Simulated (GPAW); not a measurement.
An input for GPAW 26.7.0 (Cu2O (Cuprite)):

```python
import json
import numpy as np
from gpaw.mpi import world
from gpaw import GPAW

calc = GPAW('gs.gpw').fixed_density(kpts={'size': (4, 4, 4), 'gamma': True},
    parallel={'domain': 1, 'band': 1},
    txt='nscf.txt')
calc.diagonalize_full_hamiltonian(nbands=332)
calc.write('full.gpw', mode='all')
res = {}
kpts = calc.get_ibz_k_points()
res['kpts'] = kpts
res['eigenvalues'] = [calc.get_eigenvalues(kpt=k) for k in range(len(kpts))]
res['n_electrons'] = calc.get_number_of_electrons()

if world.rank == 0:
    with open('result.json', 'w') as f:
        json.dump(res, f, default=lambda x: x.tolist())
```

The database entry behind the starting cell differs from later determinations by our own check (0.1 to 0.3 % short, probably kX units), so it need not match the best structure at ambient conditions.

```sh
mpirun -n 4 gpaw python run.py
```

The stored states that it reads are on a 4×4×4 mesh. Symmetry: Pn-3m, No. 224, cubic system. Conventional cell: a = 4.260 Å, b = 4.260 Å, c = 4.260 Å, α = 90.00°, β = 90.00°, γ = 90.00°. Nearest to Cu lie 2 O at 1.84 Å. O has 4 Cu at 1.84 Å nearest. Farther neighbours and most contacts between anions are not listed.

**Question.** How long will it take on 4 MPI ranks of AMD EPYC 9R45, shared host, and how much memory?

It took 20 s; on shared hardware allow 10 s to 41 s. Peak host memory was 2.9 GiB.

[Paths, hosts, dates, memory and timing lines, banners, echoed tables and standing remarks are left out of the program output.]

[Logs are printed without paths, hosts, clocks, repeated set-up lines and the standing remarks that a program may print on its own settings, such as how far it seeks lower states.]

[Runs of the session that timed out or met a known fault of the program may be left out.]

[Hosts, paths, dates, database ids (printed as entryN), source tags and the programs' standing remarks are cut or masked in the printed files.]
